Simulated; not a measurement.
# Bands, cutoff and cost in G0W0 for AgBr (Bromargyrite)

Aim: see how the G0W0 gap of AgBr (Bromargyrite) on PBE moves with empty bands and screening cutoff, and what each rung costs.

Calculated with an electronic-structure code; G0W0 on PBE, plane waves, PAW; PAW set soft_1.

In doubt: one-shot GW on d or f shells is unsure, so the values of those runs are not to be relied on.

### Step 1. Starting point

It takes space group Fm-3m (No. 225, cubic). The conventional cell has a = 5.774 Å, b = 5.774 Å, c = 5.774 Å, α = 90.00°, β = 90.00°, γ = 90.00°. Ag has 6 Br at 2.89 Å nearest. Br has 6 Ag at 2.89 Å nearest. Farther neighbours and most contacts between anions are not listed.

The cell and positions come from the Crystallography Open Database and are kept as given unless a step says otherwise.

### Step 2. 50 empty bands, screening to 60 eV

Now the one-shot GW correction: screening in the RPA, then the self-energy of the levels asked for. This step takes PAW set soft_1 files.

Contents of input.yaml:

```yaml
crystal:
  lattice:
    - [0.0, 2.88725, 2.88725]
    - [2.88725, 0.0, 2.88725]
    - [2.88725, 2.88725, 0.0]
  atoms:
    - { symbol: Ag, position: [0.0, 0.0, 0.0] }
    - { symbol: Br, position: [0.5, 0.5, 0.5] }
kpoints:
  mp_grid: { grid: [4, 4, 4] }
hamiltonian:
  xc: pbe
  pseudopotentials: { kind: paw, paw: { folder: soft_1 } }
scf:
  occupations: { method: fixed }
gw:
  n_empty_bands: 50
  ecut_chi: 60
  qp_bands: [v2, c2]
  qp_kpoints: band_edges
  screening: { model: contour_deformation }
```

The run is started by

```bash
$ dft run input.yaml --threads 3 --pin off --max-ram 92160MiB --backend cuda --events-out ev --progress --plain --runs-dir out --devices 1 --max-vram 13GiB
```

Numbers of over 12 decimals in the logs are rounded to 6 here.

The log of the run:

```text
GPUs: using 1 of 1 available (devices: 1).
Engine: dft, x86_64-unknown-linux-gnu
Pseudopotentials: kind: paw
Pseudopotential: Ag, paw, valence charge 19, recommended cutoff 420 eV (normal), soft_1/Ag.paw
Pseudopotential: Br, paw, valence charge 7, recommended cutoff 420 eV (normal), soft_1/Br.paw
Functional definition: PBE
  parameter kappa = 0.804
  parameter beta = 0.066725
  exchange = pbe_x(kappa = kappa, mu = beta*pi^2/3)
  correlation = pbe_c(beta = beta)
device memory: the entry about to start is reckoned to put 0.8 GiB on a device that reports 52.1 GiB free (of which the cap on the GPU budget leaves the run 13.0 GiB)
GPU FFT provider: cuFFT
GPU libraries: cuBLAS 13.8.2, cuFFT 12.4.0, cuSOLVER 12.3.4
Crystal: 2 atoms, lattice volume = 48.137 Å³
Basis set: ecut = 420 eV, 941 PW (Γ)
Bands: 17, of which v1, the nominal top of the filled ones, is band 13 counted from 1 (12 counted from 0)
Symmetry: 48 space group operations
Space group: Fm-3m (ITA 225), of the structure as read, at distance tolerance 3.6e-5 Å
k-points: 8 of 64
Non-local potential: Ag, projectors of the file, l = 0: 3, l = 1: 2, l = 2: 2, l = 3: 1
Non-local potential: Br, projectors of the file, l = 0: 2, l = 1: 2, l = 2: 2
PAW form: soft (Blöchl's): semilocal exchange-correlation on the pseudo side does not see the compensation charge
PAW one-centre angular grid: Ag, 590 points (default); XC on 64 Gauss nodes
PAW one-centre angular grid: Br, 110 points (default); XC on 64 Gauss nodes
Initial density: superposition of atomic densities (chi_scale 0.1, normalization cell, long waves kept (reshape's long-wave potential 0.00 eV rms))
Initial wavefunctions: pseudopotential atomic-orbital guess
GPU buffer pool allocated for 27000 grid points (all kernels)
GPU transforms: local potential and band sums: pruned to the plane-wave sphere, on 27×27×27
Functional: x = pbe(κ = 0.804, μ = 0.219515), c = pbe(β = 0.066725)
SCF iter   1: F=—  HF=-10374.782537 eV  |F-HF|=—  |Δ(HF+E_count)|=         —  Δρ=4.36e-2  dr2=1.15e0  ethr=3.10e-3  ⟨swp⟩=4.1  Hψ=524  notcnv=0  defer=3
preconditioner: auto → none  [insulator: Δε(μ)=0.742 eV  Ē_g=11.025 eV  n_scr=14 (ndim 8)  ℏωp=22.7 eV  f_vac=0.009  ε∞_Penn≈5.2]
SCF iter   2: F=—  HF=-10374.490594 eV  |F-HF|=—  |Δ(HF+E_count)|=   2.92e-1  Δρ=2.65e-2  dr2=2.91e-1  ethr=3.10e-3  ⟨swp⟩=3.2  Hψ=328  notcnv=0  defer=11
SCF iter   3: F=—  HF=-10374.407343 eV  |F-HF|=—  |Δ(HF+E_count)|=   8.33e-2  Δρ=5.10e-3  dr2=4.10e-3  ethr=1.12e-3  ⟨swp⟩=2.1  Hψ=263  notcnv=0  defer=14
SCF iter   4: F=—  HF=-10374.410257 eV  |F-HF|=—  |Δ(HF+E_count)|=   2.91e-3  Δρ=1.72e-3  dr2=1.01e-3  ethr=1.58e-5  ⟨swp⟩=2.9  Hψ=222  notcnv=0  defer=14
SCF iter   5: F=—  HF=-10374.410116 eV  |F-HF|=—  |Δ(HF+E_count)|=   1.41e-4  Δρ=2.92e-4  dr2=5.34e-5  ethr=3.88e-6  ⟨swp⟩=3.0  Hψ=258  notcnv=0  defer=14
SCF iter   6: F=—  HF=-10374.410106 eV  |F-HF|=—  |Δ(HF+E_count)|=   9.98e-6  Δρ=1.53e-4  dr2=1.42e-5  ethr=2.05e-7  ⟨swp⟩=2.1  Hψ=209  notcnv=0
SCF iter   7: F=—  HF=-10374.410102 eV  |F-HF|=—  |Δ(HF+E_count)|=   4.15e-6  Δρ=3.86e-5  dr2=9.33e-7  ethr=5.48e-8  ⟨swp⟩=2.1  Hψ=180  notcnv=0
SCF iter   8: F=-10374.410102 eV  HF=-10374.410102 eV  |F-HF|=1.83e-8  |Δ(HF+E_count)|=   2.72e-7  Δρ=6.06e-6  dr2=1.96e-8  ethr=3.85e-10  ⟨swp⟩=5.1  Hψ=523  notcnv=0
SCF 1 converged in 8 iterations: F = -10374.410102 eV  dr2 = 1.96e-8
  greatest PAW one-centre occupation: 1.001 electrons in one spin orbital (limit 2), on the Ag atom at site 0 (counted from 0), in its partial waves of l = 0
device memory: the entry about to start is reckoned to put 1.2 GiB on a device that reports 50.7 GiB free (of which the cap on the GPU budget leaves the run 13.0 GiB)
NSCF: frozen V_eff on 8 k-points
the band table was solved once the SCF had ended and its energy, with any forces and stress, was formed, with the checks that follow a solve (722 applications of the Hamiltonian). They found nothing against the state; the energy, forces and stress were not computed again (output.eigenvalues in the input reference)
device memory: the entry about to start is reckoned to put 1.3 GiB on a device that reports 50.6 GiB free (of which the cap on the GPU budget leaves the run 13.0 GiB)
NSCF: frozen V_eff on 8 k-points
G₀W₀ screening: q 1/8
[... further progress lines ...]
device memory: the entry about to start is reckoned to put 0.3 GiB on a device that reports 46.7 GiB free (of which the cap on the GPU budget leaves the run 13.0 GiB)
NSCF: frozen V_eff on 1 k-points
SCF converged after 8 iterations
Free energy (F): -10374.410102 eV
Harris-Foulkes:  -10374.410102 eV  (|F-HF|=1.83e-8)
Internal energy: -10374.410102 eV  (E = F + TS)
E sigma→0 (E₀):  -10374.410102 eV
Fermi energy:    7.895365 eV
--- Per-component energies (eV) ---
  E_band       = -367.976529
  E_kinetic    = 600.532174
  E_local      = -3221.662880  (includes V_loc(G=0)·N_el)
  E_nonlocal   = 85.708767
  E_hartree    = 1492.397414
  E_xc         = -354.179144
  E_vxc        = -307.801339  (∫ρ·V_xc dr)
  E_paw        = -6272.005539  (= ΣΔE_a)
  E_vpaw       = -509.537666  (= ΣTr[D̂ρ^β])
  E_aug_tail   = 0.000363  (compensation charges beyond the density's cutoff)
  E_ewald      = -2705.201259
  E_smearing   = -0.000000  (= −TS)
  E_closure    = 0.000000  (closes the sum)
  Σ components = -10374.410102   (vs F -10374.410102, Δ=0.00e0)
--- Band table (eV; the first three rows and the last of 8) ---
  k-point 0: bands = [... 9 lower, 5.1626, 6.0310, 6.0310, 6.0310, 8.5655, 17.8173, 17.8173, 17.8173]
  k-point 1: bands = [... 9 lower, 5.3050, 5.6349, 7.1528, 7.1528, 10.7507, 15.0484, 16.1293, 16.1293]
  k-point 2: bands = [... 9 lower, 5.4551, 5.7901, 7.8954, 7.8954, 11.6754, 14.3813, 14.6883, 14.6883]
  k-point 7: bands = [... 9 lower, 5.5624, 5.6582, 5.6582, 6.4076, 11.6511, 15.0285, 15.5660, 15.5660]
--- G₀W₀: contour deformation, 7 samples at zero and on the imaginary axis and 3 off it, 64 q-points, 50 empty bands' worth ---
  eigenvalues of the whole cell's RPA ε∞ on this k-mesh (on a slab, of 1 + 4πα/V) = 6.7106, 6.7106, 6.7106; static W/v taken at q = 0 is 0.149018
  bands read: the sum over 63 bands ends inside a degenerate multiplet in 1 slot, whose members it reads at an even weight; the widest, k=1: bands 63 to 64 (counted from 1) at 1/2 each
  gw.qp_kpoints: band_edges: 6 of 8 stored k-points solved, in 1 pass; an edge of the gap read off the rows below is read off those points alone
    valence top: of the k-points left out ik 7 came nearest to being solved in a further pass, in band 13 (counted from 1, as in the quasiparticle table): it holds the edge there only if its correction is more favourable than any solved in that band by at least 1.488 eV; those differ by 0.315 eV
    conduction bottom: of the k-points left out ik 3 came nearest to being solved in a further pass, in band 14 (counted from 1, as in the quasiparticle table): it holds the edge there only if its correction is more favourable than any solved in that band by at least 2.399 eV; those differ by 0.459 eV
    ik  band        ε_KS         Σx   Σc(E_QP)       V_xc       Z   E_QP_lin       E_QP  E_QP is
     0    12      6.0310   -19.7639     3.0759   -16.1937  0.7520     5.5312     5.5367  root
     0    13      6.0310   -19.7639     3.0759   -16.1937  0.7520     5.5312     5.5367  root
     0    14      8.5655    -8.4430    -3.6964   -12.5826  0.8045     9.0108     9.0087  root
     0    15     17.8173    -7.9087    -4.3355   -12.8013  0.7733    18.3865    18.3744  root
     1    12      7.1528   -26.3731     3.7989   -22.0823  0.7587     6.6563     6.6609  root
     1    13      7.1528   -26.3731     3.7989   -22.0823  0.7587     6.6563     6.6609  root
     1    14     10.7507    -9.4356    -3.7176   -13.6949  0.7942    11.2968    11.2924  root
     1    15     15.0484    -6.9107    -4.4878   -11.9056  0.7804    15.5632    15.5555  root
     2    12      7.8954   -28.2990     3.8550   -24.0137  0.7659     7.4619     7.4651  root
     2    13      7.8954   -28.2990     3.8550   -24.0137  0.7659     7.4619     7.4651  root
     2    14     11.6754    -5.8272    -3.8010    -9.8948  0.8074    11.9429    11.9419  root
     2    15     14.3813   -10.1348    -5.2394   -16.2318  0.7107    15.2388    15.2389  root
     4    12      6.6473   -29.2354     4.4569   -24.1738  0.7481     6.0340     6.0426  root
     4    13      6.8385   -27.4989     4.1191   -22.8194  0.7529     6.2713     6.2782  root
     4    14     11.2995    -8.4934    -4.1028   -13.2238  0.7894    11.9339    11.9271  root
     4    15     14.1377    -7.5188    -4.0829   -12.0646  0.7838    14.6025    14.6006  root
     5    12      6.0570   -29.4780     4.7137   -24.1091  0.7406     5.3912     5.4018  root
     5    13      7.7997   -28.2157     3.8728   -23.8964  0.7651     7.3498     7.3533  root
     5    14     12.8212   -10.2543    -4.2238   -15.2035  0.7709    13.5594    13.5466  root
     5    15     13.0997    -6.5200    -4.2393   -11.2208  0.7863    13.5641    13.5612  root
     6    12      5.5549   -35.3165     5.9732   -28.5441  0.7251     4.7374     4.7558  root
     6    13      5.6457   -35.4782     6.0286   -28.7043  0.7171     4.8828     4.9004  root
     6    14      9.5228    -7.7801    -3.9585   -12.2809  0.8005    10.0687    10.0651  root
     6    15     14.9788    -8.6624    -3.6944   -12.7398  0.7958    15.3644    15.3618  root
```

It took 5.8 s on 1 × NVIDIA H100 80GB HBM3 (shared by 6 runs) with 3 threads of AMD EPYC 7R13 (Zen 3), shared host; peak memory 0.98 GiB.

In the SCF lines HF is the Harris–Foulkes energy and dr2 the Hartree energy of the density residual, in eV; the loop may stop once dr2 is under the threshold and the program's other checks hold. Hψ counts applications of the Hamiltonian.

Numbers from this step:

- bands summed: 63
- RPA ε∞ on this mesh (eigenvalues): 6.711, 6.711, 6.711
- plane waves in the screening matrix: 59
- q-points in the mesh: 64
- G0W0 gap on the mesh: 1.544 eV
- k of the valence top: 0, 0, -0.5
- k of the conduction bottom: 0, 0, 0
- starting gap on the mesh: 0.6701 eV
- Z at the valence top: 0.7659
- Z at the conduction bottom: 0.8045
- least direct G0W0 gap on the computed points: 3.472 eV

The gap on the mesh goes from 0.67 eV to 1.54 eV, a correction of +0.87 eV. Between the two edge states, bare exchange in place of the xc potential would open the gap by 8.42 eV, and correlation takes back 7.55 eV.

### Step 3. 143 empty bands, screening to 120 eV

Bands and screening cutoff are moved together, since each hides the error of the other.

Edit input.yaml of step 2 so:

```diff
@@ -16,4 +16,4 @@
 gw:
-  n_empty_bands: 50
-  ecut_chi: 60
+  n_empty_bands: 143
+  ecut_chi: 120
   qp_bands: [v2, c2]
```

The log of the run:

```text
GPUs: using 1 of 1 available (devices: 1).
[...]
GPU FFT provider: cuFFT
GPU libraries: cuBLAS 13.8.2, cuFFT 12.4.0, cuSOLVER 12.3.4
Crystal: 2 atoms, lattice volume = 48.137 Å³
Basis set: ecut = 420 eV, 941 PW (Γ)
Bands: 17, of which v1, the nominal top of the filled ones, is band 13 counted from 1 (12 counted from 0)
Symmetry: 48 space group operations
[...]
k-points: 8 of 64
[...]
GPU buffer pool allocated for 27000 grid points (all kernels)
[...]
SCF iter   1: F=—  HF=-10374.782537 eV  |F-HF|=—  |Δ(HF+E_count)|=         —  Δρ=4.36e-2  dr2=1.15e0  ethr=3.10e-3  ⟨swp⟩=4.1  Hψ=524  notcnv=0  defer=3
[...]
SCF iter   8: F=-10374.410102 eV  HF=-10374.410102 eV  |F-HF|=1.83e-8  |Δ(HF+E_count)|=   2.72e-7  Δρ=6.06e-6  dr2=1.96e-8  ethr=3.85e-10  ⟨swp⟩=5.1  Hψ=523  notcnv=0
SCF 1 converged in 8 iterations: F = -10374.410102 eV  dr2 = 1.96e-8
[...]
NSCF: frozen V_eff on 8 k-points
[...]
G₀W₀ screening: q 1/8
[... further progress lines ...]
[...]
SCF converged after 8 iterations
Free energy (F): -10374.410102 eV
[...]
Internal energy: -10374.410102 eV  (E = F + TS)
E sigma→0 (E₀):  -10374.410102 eV
Fermi energy:    7.895365 eV
[...]
--- Band table (eV; the first three rows and the last of 8) ---
  k-point 0: bands = [... 9 lower, 5.1626, 6.0310, 6.0310, 6.0310, 8.5655, 17.8173, 17.8173, 17.8173]
  k-point 1: bands = [... 9 lower, 5.3050, 5.6349, 7.1528, 7.1528, 10.7507, 15.0484, 16.1293, 16.1293]
  k-point 2: bands = [... 9 lower, 5.4551, 5.7901, 7.8954, 7.8954, 11.6754, 14.3813, 14.6883, 14.6883]
  k-point 7: bands = [... 9 lower, 5.5624, 5.6582, 5.6582, 6.4076, 11.6511, 15.0285, 15.5660, 15.5660]
[...]
0    12      6.0310   -19.7639     2.7404   -16.1937  0.7474     5.1842     5.2012  root
     0    13      6.0310   -19.7639     2.7404   -16.1937  0.7474     5.1842     5.2012  root
     0    14      8.5655    -8.4430    -3.9140   -12.5826  0.8026     8.7916     8.7911  root
     0    15     17.8173    -7.9087    -4.5761   -12.8013  0.7730    18.1364    18.1338  root
     1    12      7.1528   -26.3731     3.4792   -22.0823  0.7537     6.3274     6.3413  root
     1    13      7.1528   -26.3731     3.4792   -22.0823  0.7537     6.3274     6.3413  root
     1    14     10.7507    -9.4356    -3.9840   -13.6949  0.7916    11.0271    11.0261  root
     1    15     15.0484    -6.9107    -4.7378   -11.9056  0.7753    15.3067    15.3055  root
[...]
6    12      5.5549   -35.3165     5.7646   -28.5441  0.7200     4.5174     4.5472  root
     6    13      5.6457   -35.4782     5.8236   -28.7043  0.7126     4.6661     4.6954  root
     6    14      9.5228    -7.7801    -4.2061   -12.2809  0.7989     9.8185     9.8175  root
     6    15     14.9788    -8.6624    -3.8905   -12.7398  0.7938    15.1663    15.1658  root
```

Wall time 6.7 s (1 × NVIDIA H100 80GB HBM3 (shared by 6 runs) with 3 threads); peak memory 1.1 GiB.

This step gave:

- bands summed: 156
- RPA ε∞ on this mesh (eigenvalues): 6.673, 6.673, 6.673
- plane waves in the screening matrix: 137
- q-points in the mesh: 64
- G0W0 gap on the mesh: 1.661 eV
- k of the valence top: 0, 0, -0.5
- k of the conduction bottom: 0, 0, 0
- starting gap on the mesh: 0.6701 eV
- Z at the valence top: 0.7605
- Z at the conduction bottom: 0.8026
- least direct G0W0 gap on the computed points: 3.590 eV

Against the run with 4×4×4 mesh, 50 empty bands, screening to 60 eV, PAW set soft_1 files, the gap moves by +0.12 eV.

### Step 4. 309 empty bands, screening to 200 eV

Edit input.yaml of step 3 so:

```diff
@@ -16,4 +16,4 @@
 gw:
-  n_empty_bands: 143
-  ecut_chi: 120
+  n_empty_bands: 309
+  ecut_chi: 200.0
   qp_bands: [v2, c2]
```

The log of the run:

```text
GPUs: using 1 of 1 available (devices: 1).
[...]
GPU FFT provider: cuFFT
GPU libraries: cuBLAS 13.8.2, cuFFT 12.4.0, cuSOLVER 12.3.4
Crystal: 2 atoms, lattice volume = 48.137 Å³
Basis set: ecut = 420 eV, 941 PW (Γ)
Bands: 17, of which v1, the nominal top of the filled ones, is band 13 counted from 1 (12 counted from 0)
Symmetry: 48 space group operations
[...]
k-points: 8 of 64
[...]
1    15     15.0484    -6.9107    -4.8249   -11.9056  0.7745    15.2191    15.2185  root
[...]
6    12      5.5549   -35.3165     5.6838   -28.5441  0.7196     4.4307     4.4664  root
     6    13      5.6457   -35.4782     5.7399   -28.7043  0.7116     4.5765     4.6117  root
     6    14      9.5228    -7.7801    -4.2904   -12.2809  0.7984     9.7337     9.7332  root
     6    15     14.9788    -8.6624    -3.9433   -12.7398  0.7936    15.1132    15.1129  root
[key lines of the parts left out:]
SCF converged after 8 iterations
Free energy (F): -10374.410102 eV
Fermi energy:    7.895365 eV
```

Run time: 9.2 s. Hardware: 1 × NVIDIA H100 80GB HBM3 (shared by 6 runs) with 3 threads; peak memory 1.2 GiB.

Numbers from this step:

| Quantity | Value |
| --- | --- |
| bands summed | 322 |
| RPA ε∞ on this mesh (eigenvalues) | 6.659, 6.659, 6.659 |
| plane waves in the screening matrix | 331 |
| G0W0 gap on the mesh | 1.726 eV |
| k of the valence top | 0, 0, -0.5 |
| k of the conduction bottom | 0, 0, 0 |
| starting gap on the mesh | 0.6701 eV |
| least direct G0W0 gap on the computed points | 3.671 eV |

Against the run with 4×4×4 mesh, 143 empty bands, screening to 120 eV, PAW set soft_1 files, the gap moves by +0.06 eV.

(Continued in part 2 of 2.)

[Paths, hosts, dates, memory and timing lines, banners, echoed tables and standing remarks are left out of the program output.]

[Logs are printed without paths, hosts, clocks, repeated set-up lines and the standing remarks that a program may print on its own settings, such as how far it seeks lower states.]

[Runs of the session that timed out or met a known fault of the program may be left out.]

[Cells called generated may have been cut or substituted from an entry of the Crystallography Open Database or the Materials Project.]

[Hosts, paths, dates, database ids (printed as entryN), source tags and the programs' standing remarks are cut or masked in the printed files.]
